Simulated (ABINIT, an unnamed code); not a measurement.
# GaP (P6_3mc): changed settings of a GW run in ABINIT

Aim: change inputs of a GW run on GaP (P6_3mc) and see what moves.

Method: LDA and many-body steps on it, plane waves, in ABINIT 10.8.3.

This is a report of a sequence of runs, with most program output left out.

## 1. The starting structure

It takes space group P6_3mc (No. 186, hexagonal). The conventional cell has a = 3.842 Å, b = 3.842 Å, c = 6.333 Å, α = 90.00°, β = 90.00°, γ = 120.00°. Nearest to Ga lie 4 P at 2.36 to 2.37 Å. P has 4 Ga at 2.36 to 2.37 Å nearest. Farther neighbours are not listed.

The cell and positions are those that the Materials Project relaxed with its own functionals (PBE, PBE+U or r2SCAN), kept fixed. This is not the form that GaP usually takes at ambient conditions.

## 2. Screening, 3×3×2 mesh, 238 bands, screening to 176.9 eV

This step: ABINIT 10.8.3; RPA screening on LDA, plane waves, norm-conserving pseudopotentials.

The RPA dielectric matrix is built and inverted for each q.

run.abi

```
acell 3*1.0 Angstrom
rprim 
  3.841718884622 -0.000000000005 0.000000000000
  -1.920859442307 3.327026148284 0.000000000000
  0.000000000000 0.000000000000 6.332932730000
ntypat 2
znucl 31 15
natom 4
typat 1 1 2 2
xred 
  0.666666666667 0.333333333333 0.500054490000
  0.333333333333 0.666666666667 0.000054490000
  0.666666666667 0.333333333333 0.873945510000
  0.333333333333 0.666666666667 0.373945510000
pp_dirpath "pseudos"
pseudos "Ga.upf, P.upf"
ecut 45
ngkpt 3 3 2
nshiftk 1
shiftk 0 0 0
kptopt 1
chksymbreak 0
istwfk *1
occopt 1
irdwfk 1
optdriver 3
nband 238
ecuteps 6.5
inclvkb 2
awtr 1
symchi 1
indata_prefix "in"
outdata_prefix "out"
tmpdata_prefix "tmp"
```

The run is started by

```console
$ OMP_NUM_THREADS=1 mpirun -n 8 abinit run.abi > log
```

The job ended after 2.1 min (8 MPI ranks of Arm Neoverse N1, shared host; peak memory 2.6 GiB).

Numbers from this step:

```
ε∞ with local fields, on this mesh, along the program's q direction : 21.68
the same without local fields                                       : 23.63
plasma frequency                                                    : 29.76 eV
plane waves in the screening matrix                                 : 415
```

Local fields lower ε∞ by 8 %. On a Γ-centred mesh this coarse the value itself is usually too large, while a short band sum pulls it down.

## 3. Base

The self-energy is evaluated for the states that the input lists, and the levels follow from it, in one-shot runs by the linearised quasiparticle equation.

This step: G0W0 on LDA, plane waves, norm-conserving pseudopotentials.

Changes to run.abi since step 2:

```diff
@@ -25,8 +25,15 @@
 irdwfk 1
-optdriver 3
+optdriver 4
 nband 238
+gwcalctyp 0
+ecutsigx 45
+symsigma 1
+nkptgw 1
+kptgw 
+  0.0000000000 0.0000000000 0.0000000000
+bdgw 
+  25 28
 ecuteps 6.5
-inclvkb 2
-awtr 1
-symchi 1
+irdscr 1
+ppmodel 1
 indata_prefix "in"
```

It took 16 s on 8 MPI ranks; peak memory 2.1 GiB.

Numbers from this step:

```yaml
g0w0_gap_on_the_points_computed: 2.193 eV
starting_gap_on_the_mesh: 1.189 eV
k_of_the_valence_top: 0, 0, 0
k_of_the_conduction_bottom: 0, 0, 0
z_at_the_valence_top: 0.781
z_at_the_conduction_bottom: 0.798
least_direct_g0w0_gap_on_the_computed_points: 2.193 eV
```

The gap on the mesh goes from 1.19 eV to 2.19 eV, a correction of +1.00 eV.

## 4. Exchange cutoff

Changes to run.abi since step 3:

```diff
@@ -28,3 +28,3 @@
 gwcalctyp 0
-ecutsigx 45
+ecutsigx 6.8
 symsigma 1
```

The job ended after 16 s (8 MPI ranks; peak memory 2.1 GiB).

Numbers from this step:

```yaml
g0w0_gap_on_the_points_computed: 2.357 eV
starting_gap_on_the_mesh: 1.189 eV
k_of_the_valence_top: 0, 0, 0
k_of_the_conduction_bottom: 0, 0, 0
z_at_the_valence_top: 0.781
z_at_the_conduction_bottom: 0.798
least_direct_g0w0_gap_on_the_computed_points: 2.357 eV
```

## 5. A keyword of another program

Changes to run.abi since step 4:

```diff
@@ -28,3 +28,3 @@
 gwcalctyp 0
-ecutsigx 6.8
+ecutsigx 45
 symsigma 1
@@ -38,2 +38,3 @@
 ppmodel 1
+ecut_chi 100
 indata_prefix "in"
```

Run time: 0.86 s. Hardware: 8 MPI ranks; peak memory 0.05 GiB.

The run stopped with an error after 0.86 s.

The program's words: Found token: `ECUT_CHI` in the input file. This name is not one of the registered input variable names (see Action: check your input file. Perhaps you mistyped the input variable, or specified "img", although this was not permitted for this input variable.

The fault put into this input: a keyword of another program.

## 6. Side by side

Times are wall times on 8 MPI ranks of Arm Neoverse N1, shared host, good to a factor of about two. A run's time includes the screening step that it read.

```csv
run,mesh,bands,screening cutoff (eV),DFT gap (eV),gap on the mesh (eV),direct (eV),ε∞ used,time
base,3×3×2,238,176.9,1.189,2.193,2.193,21.68,2.4 min
exchange cutoff,3×3×2,238,176.9,1.189,2.357,2.357,21.68,2.4 min
```

## 7. Outcome

```json
{
 "base": "2.193 eV",
 "exchange cutoff": "2.357 eV",
 "known limits": "not at the basis limit; no spin-orbit coupling; coarse k mesh"
}
```

Exchange cutoff: +0.164 eV against base (keys changed: ecutsigx). Bands and cutoff are finite, so the gap is not at the basis limit. The miss can reach some tenths of an eV and take either sign; the mesh is an error of its own. In the G0W0 runs levels were corrected at 1 k point alone, so a gap called «on the mesh» is the least over those, and an edge elsewhere would be missed. The 3×3×2 mesh is coarse for this cell, which bears on the long-range parts of exchange and screening. The many-body steps are scalar-relativistic: spin-orbit coupling is not in them.

[Paths, hosts, dates, memory and timing lines, banners, echoed tables and standing remarks are left out of the program output.]

[Logs are printed without paths, hosts, clocks, repeated set-up lines and the standing remarks that a program may print on its own settings, such as how far it seeks lower states.]

[Runs of the session that timed out or met a known fault of the program may be left out.]

[Hosts, paths, dates, database ids (printed as entryN), source tags and the programs' standing remarks are cut or masked in the printed files.]

[G0W0 gaps are taken among the corrected bands and points alone; a level outside them can change the order at an edge.]

[Where the unnamed code stands beside ABINIT at settings called matched, ABINIT's density can come from a denser mesh and the files from another edition; pairs whose starting gaps differed by over 0.03 eV were left out, so agreement reads better than it is.]
